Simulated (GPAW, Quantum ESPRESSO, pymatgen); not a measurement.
## How much do settings move the PBEsol cell of CsAu?

A determination of CsAu (Zeitschrift fuer Anorganische und Allgemeine Chemie 619 1095 1993; from the Crystallography Open Database) has the symmetry Pm-3m by its coordinates and, in the standard setting, a = 4.2580 Å, at 293 K. The entry comes from a compilation or from a paper whose title names another subject. Of 1 other database entry left by a screen for date, conditions and known doubts (one for each paper, copies merged, outliers from papers on other subjects dropped), 1 agrees within 0.3 % on the edges; its volume differs by +0.3 %. The calculations give a static lattice, without the thermal and zero-point expansion that the measured cell holds, so a cell somewhat smaller than measured can be the better one. Before PBEsol is judged against this, how far do numerical settings move its result?

Method: plane-wave DFT, scalar-relativistic, without spin-orbit coupling; levels PBEsol, program as each step says, in Quantum ESPRESSO 7.5.

## 1. The starting structure

Symmetry: Pm-3m, No. 221, cubic system. The conventional cell has a = 4.258 Å, b = 4.258 Å, c = 4.258 Å, α = 90.00°, β = 90.00°, γ = 90.00°. Cs has 8 Au at 3.69 Å nearest. Au has 8 Cs at 3.69 Å nearest. Farther neighbours are not listed.

## 2. PBEsol, the base run (Quantum ESPRESSO, GBRV 1.5 ultrasoft)

PBEsol is the base level; it sets the cell against which the other runs are read. The cutoff is 544 eV.

Input file pw.in:

```
&control
  calculation = 'vc-relax'
  pseudo_dir = './'
  outdir = './tmp'
  disk_io = 'none'
  tstress = .true.
  tprnfor = .true.
  forc_conv_thr = 3.89e-04
  etot_conv_thr = 1.0e-4
  nstep = 60
/
&system
  ibrav = 0
  nat = 2
  ntyp = 2
  ecutwfc = 40
  ecutrho = 240
  occupations = 'smearing'
  smearing = 'fd'
  degauss = 0.00367
/
&electrons
  conv_thr = 1.0e-08
  mixing_beta = 0.4
  electron_maxstep = 120
/
&ions
/
&cell
  press_conv_thr = 0.15
/
ATOMIC_SPECIES
  Cs 132.905 cs_pbesol_v1.uspp.F.UPF
  Au 196.967 au_pbesol_v1.uspp.F.UPF
CELL_PARAMETERS angstrom
  4.25800000 0.00000000 0.00000000
  0.00000000 4.25800000 0.00000000
  0.00000000 0.00000000 4.25800000
ATOMIC_POSITIONS crystal
  Cs 0.50000000 0.50000000 0.50000000
  Au 0.00000000 0.00000000 0.00000000
K_POINTS automatic
  8 8 8 0 0 0
```

Run with:

```
> OMP_NUM_THREADS=1 mpirun -n 4 pw.x -nk 4 -in pw.in > pw.x.log
```

Log:

```text
Program PWSCF v.7.5 starts

     This program is part of the open-source Quantum ESPRESSO suite
     for quantum simulation of materials; please cite
         "P. Giannozzi et al., J. Phys.:Condens. Matter 21 395502 (2009);
         "P. Giannozzi et al., J. Phys.:Condens. Matter 29 465901 (2017);
         "P. Giannozzi et al., J. Chem. Phys. 152 154105 (2020);
          URL
     in publications or presentations arising from this work. More details at

     Parallel version (MPI & OpenMP), running on       4 processor cores
     Number of MPI processes:                 4
     Threads/MPI process:                     1

     MPI processes distributed on     1 nodes
     509646 MiB available memory on the printing compute node when the environment starts

     Current dimensions of program PWSCF are:
     Max number of different atomic species (ntypx) = 10
     Max number of k-points (npk) =  40000
     Max angular momentum in pseudopotentials (lmaxx) =  4
     Message from routine setup:
     using ibrav=0 with symmetry is DISCOURAGED, use correct ibrav instead

     K-points division:     npool     =       4
     Subspace diagonalization in iterative solution of the eigenvalue problem:
     a serial algorithm will be used

     G-vector sticks info
     --------------------
     sticks:   dense  smooth     PW     G-vecs:    dense   smooth      PW
     Sum        1229     829    249                32675    17845    2969

     Using Slab Decomposition

     bravais-lattice index     =            0
     lattice parameter (alat)  =       8.0465  a.u.
     unit-cell volume          =     520.9710 (a.u.)^3
     number of atoms/cell      =            2
     number of atomic types    =            2
     number of electrons       =        20.00
     number of Kohn-Sham states=           14
     kinetic-energy cutoff     =      40.0000  Ry
     charge density cutoff     =     240.0000  Ry
     scf convergence threshold =      1.0E-08
     mixing beta               =       0.4000
     number of iterations used =            8  plain     mixing
     energy convergence thresh.=      1.0E-04
     force convergence thresh. =      3.9E-04
     press convergence thresh. =      1.5E-01
     Exchange-correlation= SLA  PW   PSX  PSC
                           (   1   4  10   8   0   0   0)
     nstep                     =           60

     celldm(1)=   8.046454  celldm(2)=   0.000000  celldm(3)=   0.000000
     celldm(4)=   0.000000  celldm(5)=   0.000000  celldm(6)=   0.000000

     crystal axes: (cart. coord. in units of alat)
               a(1) = (   1.000000   0.000000   0.000000 )
               a(2) = (   0.000000   1.000000   0.000000 )
               a(3) = (   0.000000   0.000000   1.000000 )

     reciprocal axes: (cart. coord. in units 2 pi/alat)
               b(1) = (  1.000000  0.000000  0.000000 )
               b(2) = (  0.000000  1.000000  0.000000 )
               b(3) = (  0.000000  0.000000  1.000000 )

     PseudoPot. # 1 for Cs read from file:
     ./cs_pbesol_v1.uspp.F.UPF
     Pseudo is Ultrasoft + core correction, Zval =  9.0
     Generated by new atomic code, or converted to UPF format
     Using radial grid of  905 points,  6 beta functions with:
                l(1) =   0
                l(2) =   0
                l(3) =   1
                l(4) =   1
                l(5) =   2
                l(6) =   2
     Q(r) pseudized with  6 coefficients,  rinner =    1.500   1.500   1.500
                                                       1.500   1.500

     PseudoPot. # 2 for Au read from file:
     ./au_pbesol_v1.uspp.F.UPF
     Pseudo is Ultrasoft + core correction, Zval = 11.0
     Generated by new atomic code, or converted to UPF format
     Using radial grid of  985 points,  7 beta functions with:
                l(1) =   0
                l(2) =   0
                l(3) =   1
                l(4) =   1
[...]
Q(r) pseudized with  6 coefficients,  rinner =    1.900   1.900   1.900
                                                       1.900   1.900   1.900
                                                       1.900

     atomic species   valence    mass     pseudopotential
     Cs                9.00   132.90500     Cs( 1.00)
     Au               11.00   196.96700     Au( 1.00)

     48 Sym. Ops., with inversion, found

   Cartesian axes

     site n.     atom                  positions (alat units)
         1        Cs     tau(   1) = (   0.5000000   0.5000000   0.5000000  )
         2        Au     tau(   2) = (   0.0000000   0.0000000   0.0000000  )

     number of k points=    35  Fermi-Dirac smearing, width (Ry)=  0.0037
     [... k-point list left out ...]

     Dense  grid:    32675 G-vectors     FFT dimensions: (  40,  40,  40)

     Smooth grid:    17845 G-vectors     FFT dimensions: (  36,  36,  36)

     Estimated max dynamical RAM per process >      81.79 MB

     Estimated total dynamical RAM >     303.24 MB

     Check: negative core charge=   -0.000006

     Initial potential from superposition of free atoms

     starting charge      19.9621, renormalised to      20.0000
     Starting wfcs are   22 randomized atomic wfcs

     total cpu time spent up to now is        1.1 secs

     per-process dynamical memory:    38.2 Mb

[...]
charge density cutoff     =     240.0000  Ry
     scf convergence threshold =      1.0E-10
     mixing beta               =       0.4000
     number of iterations used =            8  plain     mixing
     press convergence thresh. =      1.5E-01
     Exchange-correlation= SLA  PW   PSX  PSC
                           (   1   4  10   8   0   0   0)

     celldm(1)=   8.046454  celldm(2)=   0.000000  celldm(3)=   0.000000
     celldm(4)=   0.000000  celldm(5)=   0.000000  celldm(6)=   0.000000

     crystal axes: (cart. coord. in units of alat)
               a(1) = (   0.975549   0.000000   0.000000 )
               a(2) = (   0.000000   0.975549   0.000000 )
               a(3) = (   0.000000   0.000000   0.975549 )

     reciprocal axes: (cart. coord. in units 2 pi/alat)
               b(1) = (  1.025064  0.000000  0.000000 )
               b(2) = (  0.000000  1.025064  0.000000 )
               b(3) = (  0.000000  0.000000  1.025064 )

     PseudoPot. # 1 for Cs read from file:
     ./cs_pbesol_v1.uspp.F.UPF
     Pseudo is Ultrasoft + core correction, Zval =  9.0
     Generated by new atomic code, or converted to UPF format
     Using radial grid of  905 points,  6 beta functions with:
[...]
Q(r) pseudized with  6 coefficients,  rinner =    1.500   1.500   1.500
                                                       1.500   1.500

     PseudoPot. # 2 for Au read from file:
     ./au_pbesol_v1.uspp.F.UPF
     Pseudo is Ultrasoft + core correction, Zval = 11.0
     Generated by new atomic code, or converted to UPF format
     Using radial grid of  985 points,  7 beta functions with:
[...]
l(3) =   1
                l(4) =   1
                l(5) =   2
                l(6) =   2
                l(7) =   3
     Q(r) pseudized with  6 coefficients,  rinner =    1.900   1.900   1.900
                                                       1.900   1.900   1.900
                                                       1.900

     atomic species   valence    mass     pseudopotential
     Cs                9.00   132.90500     Cs( 1.00)
     Au               11.00   196.96700     Au( 1.00)

     48 Sym. Ops., with inversion, found

   Cartesian axes

     site n.     atom                  positions (alat units)
         1        Cs     tau(   1) = (   0.4877746   0.4877746   0.4877746  )
         2        Au     tau(   2) = (   0.0000000   0.0000000   0.0000000  )

     number of k points=    35  Fermi-Dirac smearing, width (Ry)=  0.0037
     [... k-point list left out ...]

     Dense  grid:    30551 G-vectors     FFT dimensions: (  40,  40,  40)

     Smooth grid:    16519 G-vectors     FFT dimensions: (  32,  32,  32)

     Estimated max dynamical RAM per process >      77.82 MB

     Estimated total dynamical RAM >     288.90 MB

     Check: negative core charge=   -0.000005

     Initial potential from superposition of free atoms

     starting charge      19.9621, renormalised to      20.0000
     Starting wfcs are   22 randomized atomic wfcs

[...]
per-process dynamical memory:    63.9 Mb

     Self-consistent Calculation

[...]
c_bands:  1 eigenvalues not converged
[...]
total energy              =    -177.66922282 Ry
[...]
iteration # 15     ecut=    40.00 Ry     beta= 0.40
     Davidson diagonalization with overlap
     ethr =  1.18E-09,  avg # of iterations =  2.0

     total cpu time spent up to now is       48.8 secs

     total energy              =    -177.66922283 Ry
     estimated scf accuracy    <       0.00000012 Ry

     iteration # 16     ecut=    40.00 Ry     beta= 0.40
     Davidson diagonalization with overlap
     ethr =  5.85E-10,  avg # of iterations =  1.4

     total cpu time spent up to now is       49.1 secs

     total energy              =    -177.66922282 Ry
     estimated scf accuracy    <       0.00000004 Ry

     iteration # 17     ecut=    40.00 Ry     beta= 0.40
     Davidson diagonalization with overlap
     ethr =  2.17E-10,  avg # of iterations =  2.0

     total cpu time spent up to now is       49.4 secs

     total energy              =    -177.66922283 Ry
     estimated scf accuracy    <          2.6E-09 Ry

     iteration # 18     ecut=    40.00 Ry     beta= 0.40
     Davidson diagonalization with overlap
     ethr =  1.29E-11,  avg # of iterations =  4.2

     total cpu time spent up to now is       49.8 secs

     total energy              =    -177.66922283 Ry
     estimated scf accuracy    <          1.2E-10 Ry

     iteration # 19     ecut=    40.00 Ry     beta= 0.40
     Davidson diagonalization with overlap
     ethr =  6.02E-13,  avg # of iterations =  3.7

     total cpu time spent up to now is       50.2 secs

     End of self-consistent calculation
     [... eigenvalues left out ...]
     the Fermi energy is     7.0574 ev

!    total energy              =    -177.66922283 Ry
     estimated scf accuracy    <          6.5E-11 Ry
     smearing contrib. (-TS)   =      -0.00000019 Ry
     internal energy E=F+TS    =    -177.66922265 Ry

     The total energy is F=E-TS. E is the sum of the following terms:
     one-electron contribution =     -13.85897932 Ry
     hartree contribution      =      21.40293790 Ry
     xc contribution           =     -91.97186565 Ry
     ewald contribution        =     -93.24131558 Ry

     convergence has been achieved in  19 iterations

     Forces acting on atoms (cartesian axes, Ry/au):

     atom    1 type  1   force =     0.00000000    0.00000000    0.00000000
     atom    2 type  2   force =     0.00000000    0.00000000    0.00000000

     Total force =     0.000000     Total SCF correction =     0.000000

     Computing stress (Cartesian axis) and pressure

          total   stress  (Ry/bohr**3)                   (kbar)     P=        0.13
   0.00000091   0.00000000   0.00000000            0.13        0.00        0.00
   0.00000000   0.00000091   0.00000000            0.00        0.13        0.00
   0.00000000   0.00000000   0.00000091            0.00        0.00        0.13

     Message from routine punch:
     Nothing written, as per user request (disk_io='none')

     [... timings left out ...]
=------------------------------------------------------------------------------=
   JOB DONE.
=------------------------------------------------------------------------------=
```

It took 52 s on 4 MPI ranks of Arm Neoverse V2, shared host; peak memory 0.55 GiB; 3.4 min of CPU time.

Step by step:

```tsv
step	energy less that of the first step (eV)	largest force (eV/Å)	volume (Å³)
1	0.0000	0.0000	77.20
2	-0.0019	0.0000	76.85
3	-0.0045	0.0000	76.34
4	-0.0081	0.0000	75.57
5	-0.0123	0.0000	74.42
6	-0.0161	0.0000	72.72
7	-0.0168	0.0000	71.55
8	-0.0168	0.0000	71.67
9	-0.0168	0.0000	71.67
```

```tsv
conventional cell, symmetrised	before	after	change
a (Å)	4.258	4.154	-2.4 %
b (Å)	4.258	4.154	-2.4 %
c (Å)	4.258	4.154	-2.4 %
volume (Å³/atom)	38.60	35.84	-7.2 %
```

Final coordinates:

```
CELL_PARAMETERS angstrom
4.15389 0.00000 0.00000
0.00000 4.15389 0.00000
0.00000 0.00000 4.15389
ATOMIC_POSITIONS crystal
Cs 0.50000 0.50000 0.50000
Au 0.00000 0.00000 0.00000
```

Quantum ESPRESSO ends a cell relaxation with one calculation on a basis chosen anew, whose energy isn't comparable with those of the walk. The program keeps the symmetry of the start, so no distortion to lower symmetry was tested.

Conventional cell: a = 4.1539 Å (-2.45 %); volume 35.837 Å³ an atom.

PBEsol: volume error -7.2 %.

## 3. PBEsol, cutoff 735 eV

This run takes the base input with another plane-wave cutoff, for wavefunctions and density alike. Stress converges more slowly with the basis than energy does, so cells feel a low cutoff first.

pw.in: that of step 2 with these lines changed.

```diff
@@ -15,4 +15,4 @@
   ntyp = 2
-  ecutwfc = 40
-  ecutrho = 240
+  ecutwfc = 54
+  ecutrho = 324
   occupations = 'smearing'
```

Log:

```text
[banner, memory and clock lines left out]
Program PWSCF v.7.5 starts

          URL

     Message from routine setup:
     using ibrav=0 with symmetry is DISCOURAGED, use correct ibrav instead

     G-vector sticks info

     bravais-lattice index     =            0
     lattice parameter (alat)  =       8.0465  a.u.
     unit-cell volume          =     520.9710 (a.u.)^3
     number of atoms/cell      =            2
[...]
Total force =     0.000000     Total SCF correction =     0.000000

     Computing stress (Cartesian axis) and pressure

          total   stress  (Ry/bohr**3)                   (kbar)     P=        0.09
[...]
0.00000000   0.00000061   0.00000000            0.00        0.09        0.00
   0.00000000   0.00000000   0.00000061            0.00        0.00        0.09

     Message from routine punch:
     Nothing written, as per user request (disk_io='none')

     [... timings left out ...]
[key lines of the parts left out:]
!    total energy              =    -177.66946279 Ry
the Fermi energy is     7.0602 ev
convergence has been achieved in  24 iterations
```

Run time: 82 s. Hardware: 4 MPI ranks; peak memory 0.62 GiB.

Conventional cell: a = 4.1535 Å (-2.45 %); volume 35.828 Å³ an atom.

PBEsol, cutoff 735 eV: volume error -7.2 %, against -7.2 % for PBEsol; the edges move by 0.01 % at most.

## 4. PBEsol, k-mesh 6×6×6

This run takes the base input with another k-mesh, to see whether the cell has converged in Brillouin-zone sampling.

pw.in: that of step 3 with these lines changed.

```diff
@@ -15,4 +15,4 @@
   ntyp = 2
-  ecutwfc = 54
-  ecutrho = 324
+  ecutwfc = 40
+  ecutrho = 240
   occupations = 'smearing'
@@ -42,2 +42,2 @@
 K_POINTS automatic
-  8 8 8 0 0 0
+  6 6 6 0 0 0
```

Log:

```text
[banner, memory and clock lines left out]
Program PWSCF v.7.5 starts

          URL

     Message from routine setup:
     using ibrav=0 with symmetry is DISCOURAGED, use correct ibrav instead

     G-vector sticks info

     bravais-lattice index     =            0
     lattice parameter (alat)  =       8.0465  a.u.
     unit-cell volume          =     520.9710 (a.u.)^3
     number of atoms/cell      =            2
[...]
Total force =     0.000000     Total SCF correction =     0.000000

     Computing stress (Cartesian axis) and pressure

          total   stress  (Ry/bohr**3)                   (kbar)     P=        0.17
[...]
0.00000000   0.00000112   0.00000000            0.00        0.17        0.00
   0.00000000   0.00000000   0.00000112            0.00        0.00        0.17

     Message from routine punch:
     Nothing written, as per user request (disk_io='none')

     [... timings left out ...]
[key lines of the parts left out:]
!    total energy              =    -177.66910123 Ry
the Fermi energy is     7.0462 ev
convergence has been achieved in  17 iterations
```

It took 36 s on 4 MPI ranks; peak memory 0.54 GiB.

Conventional cell: a = 4.1554 Å (-2.41 %); volume 35.878 Å³ an atom.

PBEsol, k-mesh 6×6×6: volume error -7.1 %, against -7.2 % for PBEsol; the edges move by 0.04 % at most.

## 5. PBEsol, cutoff 408 eV

This run takes the base input with another plane-wave cutoff, for wavefunctions and density alike. Stress converges more slowly with the basis than energy does, so cells feel a low cutoff first.

pw.in: that of step 4 with these lines changed.

```diff
@@ -15,4 +15,4 @@
   ntyp = 2
-  ecutwfc = 40
-  ecutrho = 240
+  ecutwfc = 30
+  ecutrho = 180
   occupations = 'smearing'
@@ -42,2 +42,2 @@
 K_POINTS automatic
-  6 6 6 0 0 0
+  8 8 8 0 0 0
```

Log:

```text
[banner, memory and clock lines left out]
Program PWSCF v.7.5 starts

          URL

     Message from routine setup:
     using ibrav=0 with symmetry is DISCOURAGED, use correct ibrav instead

     G-vector sticks info

     bravais-lattice index     =            0
     lattice parameter (alat)  =       8.0465  a.u.
     unit-cell volume          =     520.9710 (a.u.)^3
     number of atoms/cell      =            2
[...]
Total force =     0.000000     Total SCF correction =     0.000000

     Computing stress (Cartesian axis) and pressure

          total   stress  (Ry/bohr**3)                   (kbar)     P=        0.03
[...]
0.00000000   0.00000023   0.00000000            0.00        0.03        0.00
   0.00000000   0.00000000   0.00000023            0.00        0.00        0.03

     Message from routine punch:
     Nothing written, as per user request (disk_io='none')

     [... timings left out ...]
[key lines of the parts left out:]
!    total energy              =    -177.66891489 Ry
the Fermi energy is     7.0850 ev
convergence has been achieved in  23 iterations
```

Run time: 32 s. Hardware: 4 MPI ranks; peak memory 0.37 GiB; 2.2 min of CPU time.

Conventional cell: a = 4.1503 Å (-2.53 %); volume 35.745 Å³ an atom.

PBEsol, cutoff 408 eV: volume error -7.4 %, against -7.2 % for PBEsol; the edges move by 0.09 % at most.

[end of part 1 of 2]

[Logs are printed without paths, hosts, clocks, repeated set-up lines and the standing remarks that a program may print on its own settings, such as how far it seeks lower states.]

[Hosts, paths, dates, database ids (printed as entryN), source tags and the programs' standing remarks are cut or masked in the printed files.]

[Quantum ESPRESSO's closing line is left out.]
